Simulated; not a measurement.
# Charge state +1 of Y_Hf in HfO2 (P2_1/c), part 2 of 2

Wanted: the geometry of Y_Hf at charge +1 in HfO2 (P2_1/c), and the states that it brings. We take a cell of 96 host atoms with 1 Hf taken out and 1 Y put in.

Plane-wave PAW DFT, r2SCAN; relaxation and single points of a defect supercell at fixed charge in a uniform background.

So far: Starting point; Relaxing the atoms, r2SCAN.

## (3) Single point

Level of this step: plane-wave PAW DFT, r2SCAN; single point of a charged defect supercell on the structure relaxed with r2SCAN; PAW set soft_1.

The relaxed structure is kept and the sampling changed to a 2×2×2 shifted mesh. This run also reports how far each state near the gap is spread, and the spin density at the nuclei.

The sampling is now a 2×2×2 shifted mesh.

qp1_M2.point/input.yaml

```yaml
crystal:
  checkpoint: "../qp1_M2.relax.run"
  host: checkpoint
total_charge: 1
basis:
  ecutwfc: 500
  xc_grid: 2
hamiltonian:
  xc: r2scan
  pseudopotentials: { kind: paw, paw: { folder: soft_1 } }
kpoints:
  mp_grid: { grid: [2, 2, 2], shift: [0.5, 0.5, 0.5] }
magnetization:
  spin_polarized: true
  initial_magnetization: 2
  spin_locking: { lock_magnetization: hard }
scf:
  occupations: { method: fermi_dirac, width: 0.01 }
  max_iter: 80
output:
  forces: true
  eigenvalues: true
  charged_corrections:
    epsilon: [[5.04, 0.0, 0.14], [0.0, 5.06, 0.0], [0.14, 0.0, 4.74]]
    static_epsilon: [[21.35, 0.0, 1.58], [0.0, 19.46, 0.0], [1.58, 0.0, 15.71]]
    defect_position: [0.638089, 0.520914, 0.604131]
  eigenstates: { localisation: true }
  populations: true
  efg: {}
  band_densities: [{ bands: [v1, v1] }, { bands: [c1, c1] }]
  write_density: true
  write_potential: true
  volumetric_format: npy
checkpoint:
  read: "../qp1_M2.relax.run"
  write: "../qp1_M2.point.run"
  compress: false
  write_wavefunctions: false
  write_every: 100000
```

Launch:

```bash
dft run input.yaml --threads 32 --pin off --max-ram 56524MiB --backend cuda --events-out ev --progress --plain --runs-dir out --max-vram 78GiB
```

Numbers of over 12 decimals in the logs are rounded to 6 here.

Log:

```text
[...]
crystal.checkpoint: the structure is that of <dir>, a `relax` run, at its step 8: its result, under r2scan at a charge of 1 e; 96 atoms read, 0 with a starting moment; crystal.structure_sha256 for this input is
Y, Hf: output.efg is read without spin–orbit coupling, which moves field gradients at and beside such atoms by some per cent and up to a factor of two; PAW files take it under magnetization.noncollinear and magnetization.spin_orbit
[...]
Crystal: 96 atoms, lattice volume = 1107.655 Å³
Basis set: ecut = 500 eV, 28081 PW (Γ), exchange–correlation on 150×160×160 points (8 copies of the dense FFT grid, shifted against one another)
Bands: 722, of which v1, the nominal top of the filled ones, is band 600 counted from 1 (599 counted from 0)
Symmetry: 1 space group operations
[...]
k-points: 4 of 8 (time reversal used)
[...]
Stability of the state it starts from, as read at its close in the collinear treatment: not read, because the mixer in use, unlike msr1, does not test its closes by its own steps (another_mixer); its run was given moments
Starting moments: Σ|m| = 2 μB on 96 of 96 sites; this step starts from the density that it was given
[...]
SCF 1 converged in 9 iterations: F = -528204.547951 eV  dr2 = 2.26e-8
[...]
SCF converged after 9 iterations
[...]
--- Löwdin populations: 96 sites ---
  site symbol       q [e]    m [muB]
     0     Hf     24.4908    -0.0100
     1     Hf     24.4918    -0.0140
  [... 19 atoms left out ...]
    21      O      6.6458     0.0652
  [... 30 atoms left out ...]
    52      O      6.6983     0.0025
  [... 14 atoms left out ...]
    67      O      6.7004     0.0040
  [... 15 atoms left out ...]
    83      O      6.6383     0.1120
  [... 2 atoms left out ...]
    86     Hf     24.4788    -0.0109
    87      Y      9.8634    -0.0092
  [... 1 atom left out ...]
    89      O      6.7078     0.0043
    90      O      6.7082     0.0044
  [... 1 atom left out ...]
    92      O      6.6363     0.1053
  [... 3 atoms left out ...]
  spilling = 0.002662 (of n_electrons = 1200.000000)
--- Band densities, each state counted as filled ---
  window                                       electrons  max residual (eV)  cut levels
  bands: [v1, v1]                    1.000000 + 1.000000             1.4e-4           0
  bands: [c1, c1]                    1.000000 + 1.000000             1.4e-4           0
```

Elapsed: 17 s, on 1 × NVIDIA GB200 with 32 threads of Arm Neoverse V2, shared host; peak memory 5.3 GiB; 4.3 min of CPU time.

Under r2SCAN at a 2×2×2 shifted mesh the largest force component on this structure is 0.02 eV/Å.

States next to the filling edge at the first k-point, on the run's own zero (eigenstates.tsv). The participation number counts the atoms that a state is spread over, of 96; bands count from 0.

```csv
spin,band,energy (eV),occupation,participation,largest share on,share
down,593,12.045,1.00,35.9,O45,0.08
down,594,12.080,1.00,34.6,O84,0.10
down,595,12.119,1.00,42.9,O22,0.05
down,596,12.134,1.00,34.5,O93,0.07
down,597,12.198,1.00,43.1,O84,0.06
down,598,12.275,1.00,32.5,O93,0.06
down,599,12.461,0.00,22.9,O71,0.07
down,600,12.516,0.00,21.9,O84,0.08
down,601,17.327,0.00,55.4,Hf28,0.04
down,602,17.382,0.00,58.1,Hf16,0.04
down,603,17.500,0.00,63.9,Hf2,0.03
up,595,11.966,1.00,49.1,O71,0.05
up,596,11.997,1.00,43.5,O84,0.07
up,597,12.048,1.00,37.9,O93,0.05
up,598,12.112,1.00,42.3,O22,0.07
up,599,12.205,1.00,29.6,O36,0.05
up,600,12.260,1.00,29.6,O84,0.06
up,601,17.329,0.00,55.1,Hf28,0.04
up,602,17.383,0.00,57.7,Hf16,0.04
up,603,17.497,0.00,63.6,Hf2,0.03
up,604,17.642,0.00,57.3,Hf85,0.04
up,605,17.663,0.00,64.0,Hf28,0.04
```

Under r2SCAN at the first k-point of a 2×2×2 shifted mesh, the highest filled state is spin down, spread over 33 of 96 atoms, and the lowest empty one, 0.19 eV above it, is spin down, spread over 23 of 96 atoms.

Löwdin populations of the atoms near the centre, and their excess over far atoms of the same element, which can also hold differences between inequivalent host sites (the log counts sites from 0):

```csv
atom,distance from the centre (Å),electrons,excess
Y88,0.05,9.863,-
O93,2.14,6.636,-0.053
O22,2.18,6.646,-0.043
O84,2.26,6.638,-0.051
O91,2.27,6.708,0.019
O68,2.28,6.700,0.011
O90,2.33,6.708,0.019
O53,2.34,6.698,0.009
```

The largest moments in the atoms' spheres: O84 0.10, O93 0.09, O71 0.08, O35 0.07, O11 0.07, O46 0.07 μB.

Contact couplings A = (2/3) μ0 ge μB gN μN ρs / (2S h), for each element's most abundant magnetic isotope:

```csv
atom,isotope,distance from the centre (Å),contact spin density (e/Å³),A (MHz)
O84,17O,2.26,0.110,-4.9
O93,17O,2.14,0.104,-4.7
O71,17O,4.27,0.0944,-4.2
O35,17O,4.54,0.0854,-3.8
O11,17O,3.71,0.0817,-3.7
O46,17O,4.48,0.0798,-3.6
O70,17O,3.57,0.0780,-3.5
O95,17O,5.00,0.0770,-3.5
O48,17O,4.88,0.0764,-3.4
O81,17O,4.81,0.0763,-3.4
```

From the caveats of place-levels on the r2SCAN run of this state at a 2×2×2 shifted mesh, each cut to its opening words:

- charge +1 (2 μB): it parts from the run at its places by a charge that spreads by about 4.6 Å along one vector (1.8 Å or more is wide), by its potential at epsilon [[5.04, 0, [...]
- charge +1 (2 μB): a band-filling correction moves a carrier to the host's band edge, which changes its energy by -0.050 eV
- charge +1 (2 μB): the far atoms show a dipole or second moment of the defect's charge, for which the correction takes or leaves out 0.076 eV: further moments aren't read, and [...]
- charge +1 (2 μB): its displacements don't fall off away from the defect: farther atoms stand 0.016 Å off the host's places
- charge +1 (2 μB): flagged: stability check not made

## (4) Outcome

```
charge                                                                 : +1
total moment                                                           : 2.00 μB, locked in the input
energy gained in the first finished relaxation of this state as set up : 2.95 eV, from the randomly displaced start
largest displacement from the ideal sites                              : 0.14 Å
neighbours of Y88                                                      : O 2.16, O 2.18, O 2.24, O 2.29, O 2.29, O 2.31, O 2.34 Å
move of Y88 off its site                                               : 0.05 Å
highest filled state at the first k-point                              : spin down, spread over 33 of 96 atoms
lowest empty state at the first k-point                                : 0.19 eV above it, spin down, spread over 23 of 96 atoms
largest moment in an atom's sphere                                     : 0.10 μB on O84; 1 other comes within a tenth of that
```

At charge +1 the cell relaxes by 2.95 eV from its start (a figure that depends in part on that start) in its first finished relaxation; after the last one (r2SCAN) atoms stand up to 0.14 Å from the ideal sites; at the first k-point the highest filled state is spread over 33 of 96 atoms and the lowest empty one lies 0.19 eV above it. place-levels (r2SCAN) holds charge +1 at 2 μB (lowest) and 0 μB (0.09 eV over the lowest), and puts (+1/0) at -0.04 eV (with band filling) above the valence top, with a gap of 4.60 eV. The energy fell by 2.947 eV from the randomly displaced start; against the sites as typed, O68 ends farthest off, by 0.14 Å. Against a neutral run at the same places, place-levels reads the difference in charge as wide (4.63 Å where it is widest against the cell, wide from 1.81 Å); the carrier so read can be that of either run. Under r2SCAN at a 2×2×2 shifted mesh, the place-levels run that reads this state adds a band-filling term of -0.05 eV, which it does where it finds carriers beyond a band edge of the host. Under r2SCAN the spin or a carrier reads as spread out; as far as it is, those hyperfine couplings shrink as the cell grows and aren't those of a centre alone. Limits: r2SCAN makes the gap too small and tends to spread out bound carriers; spin–orbit coupling, which can matter with heavy atoms, is left out.

[Logs are printed without paths, hosts, clocks, repeated set-up lines and the standing remarks that a program may print on its own settings, such as how far it seeks lower states.]

[Hosts, paths, dates, database ids (printed as entryN), source tags and the programs' standing remarks are cut or masked in the printed files.]

[A defect's name tells the site on which it was built; relaxed atoms can leave that site.]

[For some hosts the program warned that the k-mesh of the response run may be too coarse for force constants and the static dielectric constant; such warnings are not shown here.]
